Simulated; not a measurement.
**ScOF (P2_1/c):H_i (+1), local modes and isotope shifts**

Aim: the vibrational modes that H_i brings to ScOF (P2_1/c) at charge +1. Model: a cell of 48 host atoms with 1 H put in, relaxed beforehand.

Method: plane-wave PAW DFT, PBEsol; finite-displacement force constants among the atoms nearest to a defect, the others at rest.

**1. Starting point**

The cell holds 49 atoms: 16 Sc, 16 O, 16 F and 1 H. Its edges and angles: a = 9.451 Å, b = 8.407 Å, c = 9.451 Å, α = 109.8°, β = 114.3°, γ = 108.8°. It derives from ScOF (space group P2_1/c). Nearest the centre at fractional (0.500, 0.426, 0.547): H49 at 0.73 Å, O32 at 0.92 Å, Sc1 at 1.62 Å, O21 at 2.02 Å, F43 at 2.07 Å, O17 at 2.08 Å, Sc7 at 2.32 Å, Sc12 at 2.33 Å. The cell carries charge +1.

The cell's shortest repeat is 8.4 Å.

**2. Vibrational modes, charge +1**

Forces under small displacements give the force constants. A mode that lives on the defect needs only the atoms around it, at up to six displacements each.

The 5 atoms nearest to the defect's light atom are displaced in turn, the others stay at rest.

phon.qp1/input.yaml reads:

```yaml
crystal:
  lattice:
    - [-6.0530124, 5.12448978, 5.14087464]
    - [4.25451339, -5.12448978, 5.1297129]
    - [6.0530124, 5.12448978, -5.14087464]
  atoms:
    - { symbol: Sc, position: [0.36732785102, 0.49100037843, 0.57868453742] }
    - { symbol: Sc, position: [0.37592200539, 0.98969027297, 0.08197720334] }
    - { symbol: Sc, position: [0.88111449048, 0.49389794515, 0.08841344559] }
    - { symbol: Sc, position: [0.88332961738, 0.99740397134, 0.58354454019] }
    - { symbol: Sc, position: [0.09018685977, 0.25998282763, 0.13851007352] }
    - { symbol: Sc, position: [0.09136340154, 0.76383261534, 0.64088786521] }
    - { symbol: Sc, position: [0.59289271026, 0.24196339454, 0.65473535976] }
    - { symbol: Sc, position: [0.59042692722, 0.76338843475, 0.13718755828] }
    - { symbol: Sc, position: [0.11996826227, 0.0128412136, 0.41790069496] }
    - { symbol: Sc, position: [0.11763243599, 0.51047367096, 0.91892317986] }
    - { symbol: Sc, position: [0.61761422122, 0.00695925378, 0.9204764445] }
    - { symbol: Sc, position: [0.62638432598, 0.5262256855, 0.40319347583] }
    - { symbol: Sc, position: [0.40386396869, 0.24214727681, 0.86059059069] }
    - { symbol: Sc, position: [0.40306584062, 0.73782537884, 0.35800212556] }
    - { symbol: Sc, position: [0.90515202707, 0.24152315626, 0.35988146148] }
    - { symbol: Sc, position: [0.91139007011, 0.74265460033, 0.86202872292] }
    - { symbol: O, position: [0.38302669141, 0.2813678345, 0.64633832495] }
    - { symbol: O, position: [0.37561176611, 0.77872971237, 0.1446282225] }
    - { symbol: O, position: [0.87819882256, 0.27672228906, 0.1452760467] }
    - { symbol: O, position: [0.87759291797, 0.78220267633, 0.64473508152] }
    - { symbol: O, position: [0.36892116381, 0.47267075665, 0.34965909228] }
    - { symbol: O, position: [0.36361362241, 0.97187577618, 0.85223952386] }
    - { symbol: O, position: [0.86102142226, 0.47240536463, 0.85193855782] }
    - { symbol: O, position: [0.86734795581, 0.97517605107, 0.35010148004] }
    - { symbol: O, position: [0.12102453679, 0.22650946619, 0.35686013888] }
    - { symbol: O, position: [0.11616389509, 0.72125940819, 0.85406207306] }
    - { symbol: O, position: [0.61938124525, 0.22132526774, 0.86304544046] }
    - { symbol: O, position: [0.62095069672, 0.73008045891, 0.35181427896] }
    - { symbol: O, position: [0.13275099169, 0.0319900263, 0.64893503618] }
    - { symbol: O, position: [0.13010639944, 0.52850177553, 0.14949126876] }
    - { symbol: O, position: [0.62958491177, 0.02988192595, 0.14999067758] }
    - { symbol: O, position: [0.62428181972, 0.52224802259, 0.6354316297] }
    - { symbol: F, position: [0.48612811093, 0.29969865462, 0.13167996195] }
    - { symbol: F, position: [0.48232323837, 0.79580667212, 0.63270862178] }
    - { symbol: F, position: [0.98283562963, 0.30069340735, 0.63293656848] }
    - { symbol: F, position: [0.99240670458, 0.80241344241, 0.13557478175] }
    - { symbol: F, position: [0.33171886087, 0.45290156218, 0.93843215205] }
    - { symbol: F, position: [0.33304609705, 0.94679260488, 0.44568704155] }
    - { symbol: F, position: [0.82956559443, 0.45278898755, 0.43540661463] }
    - { symbol: F, position: [0.83057067121, 0.94623229898, 0.93632176838] }
    - { symbol: F, position: [0.01187726384, 0.20362971725, 0.86766038374] }
    - { symbol: F, position: [0.00838565784, 0.70286465566, 0.36812428549] }
    - { symbol: F, position: [0.50511851986, 0.20114936071, 0.3723858929] }
    - { symbol: F, position: [0.51068104189, 0.70008577349, 0.86570294603] }
    - { symbol: F, position: [0.16291026433, 0.0483110533, 0.05933786981] }
    - { symbol: F, position: [0.16140061485, 0.5501058444, 0.56195345489] }
    - { symbol: F, position: [0.66501807729, 0.04435125367, 0.56660006705] }
    - { symbol: F, position: [0.66477846904, 0.55122618642, 0.06255580534] }
    - { symbol: H, position: [0.54845579147, 0.38509119929, 0.51913755055] }
  host:
    repeats: [1, 1, 1]
    atoms:
      - { symbol: Sc, position: [0.38002762, 0.48988169, 0.58187465] }
      - { symbol: Sc, position: [0.38002762, 0.98988169, 0.08187465] }
      # ... 46 more atoms of the perfect host
total_charge: 1
basis:
  ecutwfc: 520
  xc_grid: 2
hamiltonian:
  xc: pbesol
kpoints:
  mp_grid: { grid: [1, 1, 1] }
scf:
  occupations: { method: fermi_dirac, width: 0.01 }
  max_iter: 100
output: {}
checkpoint:
  read: "../qp1.relax_smeared.run"
  write: "../phon.qp1.run"
  compress: false
  write_wavefunctions: false
  write_every: 100000
phonons:
  supercell: [1, 1, 1]
  displaced_sites: [6, 11, 31, 42, 48]
```

Command:

```bash
$ dft run input.yaml --threads 4 --pin off --max-ram 7536MiB --backend cpu --events-out ev --progress --plain --runs-dir out
```

Numbers of over 12 decimals in the logs are rounded to 6 here.

What it wrote:

```text
[... repeated set-up lines and file paths are left out, and long positions are rounded to six places ...]
Engine: dft, x86_64-unknown-linux-gnu
Pseudopotentials: kind: paw
Pseudopotential: Sc, paw, valence charge 11, recommended cutoff 420 eV (normal), Sc.paw
Pseudopotential: O, paw, valence charge 6, recommended cutoff 420 eV (normal), O.paw
Pseudopotential: F, paw, valence charge 7, recommended cutoff 420 eV (normal), F.paw
Pseudopotential: H, paw, valence charge 1, recommended cutoff 420 eV (normal), H.paw
Functional definition: PBEsol
  exchange = pbesol_x
  correlation = pbesol_c
Crystal: 49 atoms, lattice volume = 542.398 Å³
Basis set: ecut = 520 eV, 14615 PW (Γ), exchange–correlation on 144×128×144 points (8 copies of the dense FFT grid, shifted against one another)
Bands: 241, of which v1, the nominal top of the filled ones, is band 192 counted from 1 (191 counted from 0)
Symmetry: 1 space group operations
k-points: 1
Non-local potential: Sc, projectors of the file, l = 0: 3, l = 1: 2, l = 2: 3, l = 3: 1
Non-local potential: O, projectors of the file, l = 0: 2, l = 1: 2, l = 2: 1
Non-local potential: F, projectors of the file, l = 0: 2, l = 1: 2, l = 2: 1
Non-local potential: H, projectors of the file, l = 0: 2, l = 1: 1
PAW form: soft (Blöchl's): semilocal exchange-correlation on the pseudo side does not see the compensation charge
PAW frozen core: Sc, regenerated for the run's functional, and the local potential with it (the file was generated under x = pbe(κ = 0.804, μ = 0.219515), c = pbe(β = 0.066725))
PAW frozen core: O, regenerated for the run's functional, and the local potential with it (the file was generated under x = pbe(κ = 0.804, μ = 0.219515), c = pbe(β = 0.066725))
PAW frozen core: F, regenerated for the run's functional, and the local potential with it (the file was generated under x = pbe(κ = 0.804, μ = 0.219515), c = pbe(β = 0.066725))
PAW one-centre angular grid: Sc, 590 points (default); XC on 64 Gauss nodes
PAW one-centre angular grid: O, 110 points (default); XC on 64 Gauss nodes
PAW one-centre angular grid: F, 110 points (default); XC on 64 Gauss nodes
PAW one-centre angular grid: H, 110 points (default); XC on 64 Gauss nodes
Initial density: read from a saved state, or passed on in memory by an earlier SCF of this step, an earlier step, the calling program or the single point that the run made first
Initial wavefunctions: those read from a saved state, or passed on in memory by an earlier step or the calling program
Functional: x = pbesol(κ = 0.804, μ = 0.123457), c = pbesol(β = 0.046)
iter 1 solved again at ethr=1.72e-12 eV; its pass at ethr=3.10e-3 eV (dr2=6.60e-9 eV) is discarded
SCF iter   1: F=—  HF=-55684.599871 eV  |F-HF|=—  |Δ(HF+E_count)|=         —  Δρ=1.15e-6  dr2=6.67e-9  ethr=1.72e-12  ⟨swp⟩=5.0  Hψ=895  notcnv=0
preconditioner: auto → Resta (q_TF=auto, 2.576 Å⁻¹)  ε∞=3.9  [insulator: Δε(μ)=4.658 eV  Ē_g=17.652 eV  σ=0.010 eV  W_gap=1.00  n_scr=154 (ndim 8)  ℏωp=29.9 eV  f_vac=0.062  D(μ)=0.00/eV (n_scr^D=0)  ε∞_Penn≈3.9]
SCF iter   2: F=—  HF=-55684.599871 eV  |F-HF|=—  |Δ(HF+E_count)|=  8.37e-10  Δρ=6.28e-7  dr2=2.43e-9  ethr=1.72e-12  ⟨swp⟩=2.0  Hψ=353  notcnv=0
SCF iter   3: F=—  HF=-55684.599871 eV  |F-HF|=—  |Δ(HF+E_count)|=  8.66e-10  Δρ=3.89e-7  dr2=9.30e-10  ethr=1.00e-12  ⟨swp⟩=2.0  Hψ=306  notcnv=0
SCF iter   4: F=-55684.599871 eV  HF=-55684.599871 eV  |F-HF|=0.00e0  |Δ(HF+E_count)|=  2.62e-10  Δρ=1.02e-7  dr2=4.41e-11  ethr=1.00e-12  ⟨swp⟩=4.0  Hψ=889  notcnv=0
SCF 1 converged in 4 iterations: F = -55684.599871 eV  dr2 = 4.41e-11
[...]
SCF 2 converged in 9 iterations: F = -55684.599843 eV  dr2 = 2.11e-12
[...]
SCF 3 converged in 5 iterations: F = -55684.599842 eV  dr2 = 2.47e-12
[...]
SCF 4 converged in 9 iterations: F = -55684.599855 eV  dr2 = 1.62e-12
[...]
SCF 5 converged in 5 iterations: F = -55684.599860 eV  dr2 = 1.43e-12
[...]
SCF 6 converged in 9 iterations: F = -55684.599858 eV  dr2 = 1.97e-12
[...]
SCF 7 converged in 5 iterations: F = -55684.599859 eV  dr2 = 1.63e-12
[...]
SCF 8 converged in 9 iterations: F = -55684.599806 eV  dr2 = 3.53e-12
[...]
SCF 9 converged in 6 iterations: F = -55684.599802 eV  dr2 = 1.22e-12
[...]
SCF 10 converged in 8 iterations: F = -55684.599851 eV  dr2 = 5.87e-12
[...]
SCF 11 converged in 4 iterations: F = -55684.599848 eV  dr2 = 2.68e-12
[...]
SCF 12 converged in 9 iterations: F = -55684.599832 eV  dr2 = 1.34e-12
[...]
SCF 13 converged in 5 iterations: F = -55684.599828 eV  dr2 = 1.56e-12
[...]
SCF 14 converged in 10 iterations: F = -55684.599815 eV  dr2 = 1.05e-12
[...]
SCF 27 converged in 5 iterations: F = -55684.599816 eV  dr2 = 2.81e-12
[...]
SCF 28 converged in 10 iterations: F = -55684.599812 eV  dr2 = 1.73e-12
[...]
SCF 29 converged in 5 iterations: F = -55684.599819 eV  dr2 = 2.19e-12
[...]
SCF 30 converged in 10 iterations: F = -55684.599812 eV  dr2 = 1.83e-12
[...]
SCF 31 converged in 5 iterations: F = -55684.599814 eV  dr2 = 1.77e-12
SCF converged after 4 iterations
Free energy (F): -55684.599871 eV
Harris-Foulkes:  -55684.599871 eV  (|F-HF|=0.00e0)
Internal energy: -55684.599871 eV  (E = F + TS)
E sigma→0 (E₀):  -55684.599871 eV
Fermi energy:    9.792534 eV
--- Per-component energies (eV) ---
  E_band       = -2826.563363
  E_kinetic    = 10333.565103
  E_local      = -26137.020561  (includes V_loc(G=0)·N_el)
  E_nonlocal   = 3224.751250
  E_hartree    = 9213.200914
  E_xc         = -4117.942527
  E_vxc        = -5229.903048  (∫ρ·V_xc dr)
  E_paw        = -20428.170128  (= ΣΔE_a)
  E_vpaw       = -3444.380989  (= ΣTr[D̂ρ^β])
  E_aug_tail   = 0.023152  (compensation charges beyond the density's cutoff)
  E_ewald      = -27776.315164
  E_core_change = 3.308089  (= ΣΔE_core)
  E_smearing   = -0.000000  (= −TS)
  E_closure    = -0.000000  (closes the sum)
  E_deformation_potential = 17.875804  (in the stress; not in F)
  Σ components = -55684.599871   (vs F -55684.599871, Δ=0.00e0)
--- Forces (eV/Å), atoms counted from 1 ---
  atom   1  Sc    -0.00004774     0.00008130     0.00009672
  atom   2  Sc    -0.00088454     0.00064925    -0.00089305
  [... 4 atoms left out ...]
  atom   7  Sc     0.00078079     0.00036924    -0.00069589
  [... 4 atoms left out ...]
  atom  12  Sc     0.00074604    -0.00130170    -0.00021158
  [... 4 atoms left out ...]
  atom  17  O     -0.00050911    -0.00018046     0.00028028
  [... 3 atoms left out ...]
  atom  21  O     -0.00111419     0.00169503     0.00011476
  [... 3 atoms left out ...]
  atom  25  O     -0.00053915    -0.00013916     0.00065974
  [... 6 atoms left out ...]
  atom  32  O     -0.00085969    -0.00000688    -0.00013438
  [... 1 atom left out ...]
  atom  34  F      0.00030951    -0.00025081    -0.00029378
  [... 8 atoms left out ...]
  atom  43  F      0.00019163    -0.00098814    -0.00022815
  [... 5 atoms left out ...]
  atom  49  H      0.00093519     0.00052286     0.00096514
  max |Σ_I F_I| component: 4.24e-6 eV/Å
--- Band table (eV) ---
  k-point 0: bands = ["-39.6686", "-39.5874", "-39.5700", "-39.5375", [... 233 left out ...] "13.9836", "14.0215", "14.0557", "14.1131"]
--- Phonons: 30 displaced members + reference (amplitude 0.0025 Å, Σ member SCF iterations 214) ---
  symmetry images taken by strict's conditions (phonons.symmetry_images: auto; settled by no image being taken that strict refuses)
  force constants formed among 5 of 49 sites (Sc 6, Sc 11, O 31, F 42, H 48); the other 44 at rest. The modes move the named sites alone.
  the frequencies, the zero-point energy and the sums are of the block with the acoustic sum rule laid on its rows. Row sums over every site: 2.6e-4 eV/Å² at the most
  transpose residual: 4.1e-4 eV/Å²
  largest component of a force at the reference: 1.3e-3 eV/Å on a named site, 1.7e-3 eV/Å on a site at rest
  frequencies among the named sites at Γ of the cell (cm⁻¹): 180.07 198.91 242.64 270.71 295.27 300.53 313.26 339.05 352.66 386.06 441.59 488.66 823.82 1514.36 2981.13
  unstable modes among the named sites: 0
  frequencies as built, with no sum rule (cm⁻¹): 180.07 198.91 242.64 270.71 295.28 300.53 313.27 339.05 352.66 386.05 441.59 488.66 823.81 1514.37 2981.14
  zero-point energy: 0.565910 eV/cell   skipped modes (ω ≤ 0): 0
  not written: the harmonic force-constant file, the file of eigenvectors (these modes' are written with the force constants), the density of states and the dispersion, which are of every site
```

Run time: 2.1 min. Hardware: 4 threads of AMD EPYC 7R43, shared host; peak memory 1 GiB.

Frequencies (cm⁻¹): 180, 199, 243, 271, 295, 301, 313, 339, 353, 386, 442, 489, 824, 1514, 2981.

The highest modes, neighbours within 0.3 cm⁻¹ together, with the atoms that hold the largest share of the mass-weighted motion:

| mode (cm⁻¹) | modes | mostly on | share |
| --- | --- | --- | --- |
| 2981 | 1 | H49 | 0.93 |
| 1514 | 1 | H49 | 0.99 |
| 824 | 1 | H49 | 0.88 |
| 489 | 1 | O32 | 0.52 |
| 442 | 1 | O32 | 0.74 |
| 386 | 1 | O32 | 0.82 |
| 353 | 1 | Sc12 | 0.72 |
| 339 | 1 | Sc7 | 0.80 |
| 313 | 1 | 2 Sc atoms | 0.88 |
| 301 | 1 | 2 Sc atoms | 0.97 |
| 295 | 1 | 2 Sc atoms | 0.96 |
| 271 | 1 | 2 Sc atoms | 0.72 |

Displacements in the mode at 2981 cm⁻¹, the longest set to 1:

| atom | x | y | z |
| --- | --- | --- | --- |
| H49 | -0.81 | -0.26 | -0.52 |
| O32 | 0.05 | 0.02 | 0.03 |

The same force constants with one atom's mass changed (harmonic; one of equivalent atoms and modes; a selection: the three modes with most weight on each atom were tried, and rows pass where the shift fits the atom's share). 0.113 u is the muon, whose zero-point motion makes the harmonic value poor.

| atom | mass (u) | new mass (u) | mode (cm⁻¹) | with the new mass (cm⁻¹) | old over new |
| --- | --- | --- | --- | --- | --- |
| H49 | 1.008 | 0.113 | 2981 | 8626 | 0.346 |
| H49 | 1.008 | 0.113 | 1514 | 4488 | 0.337 |
| H49 | 1.008 | 2.014 | 2981 | 2179 | 1.368 |
| H49 | 1.008 | 2.014 | 1514 | 1079 | 1.404 |
| H49 | 1.008 | 2.014 | 824 | 626 | 1.316 |
| H49 | 1.008 | 3.016 | 2981 | 1837 | 1.623 |
| H49 | 1.008 | 3.016 | 1514 | 888 | 1.705 |
| H49 | 1.008 | 3.016 | 824 | 560 | 1.472 |
| O32 | 15.999 | 17.999 | 489 | 475 | 1.029 |
| O32 | 15.999 | 17.999 | 442 | 423 | 1.045 |
| O32 | 15.999 | 17.999 | 386 | 369 | 1.046 |

**3. Results**

```yaml
atoms_displaced: 5
highest_modes: 2981, 1514, 824, 489 cm⁻¹
highest_mode_lies_on: H49, share 0.93
```

In words: The highest mode among the displaced atoms lies at 2981 cm⁻¹, with a share of 0.93 on H49. More than 3 % above the host's highest zone-centre mode (717 cm⁻¹, from a linear-response run of the host's unit cell, which may be at another functional or a lower cutoff, so it is good to some per cent) lie 2981 cm⁻¹ (H49), 1514 cm⁻¹ (H49), 824 cm⁻¹ (H49). A mode above the host's spectrum can't spread into the crystal, and holding atoms can only lower the highest mode, so that one is local unless the host has higher modes off the zone centre. In the relaxed cell the nearest neighbours of H49 are O32 at 1.01 Å, F43 at 1.47 Å and Sc12 at 2.03 Å. Deuterium moves the 2981 cm⁻¹ mode to 2179 cm⁻¹, a ratio of 1.368 against √2 = 1.414 for a hydrogen on a fixed wall. These values are harmonic: anharmonicity lowers a free stretch of hydrogen by some per cent, and for hydrogen in a short hydrogen bond or a bridge it is much larger. Limits: harmonic modes at zero temperature, the far atoms held, one cell of 49 atoms sampled at the zone centre, and PBEsol's own bond lengths, which move frequencies by a few per cent.

[Logs are printed without paths, hosts, clocks, repeated set-up lines and the standing remarks that a program may print on its own settings, such as how far it seeks lower states.]

[Hosts, paths, dates, database ids (printed as entryN), source tags and the programs' standing remarks are cut or masked in the printed files.]

[For some hosts the program warned that the k-mesh of the response run may be too coarse for force constants and the static dielectric constant; such warnings are not shown here.]
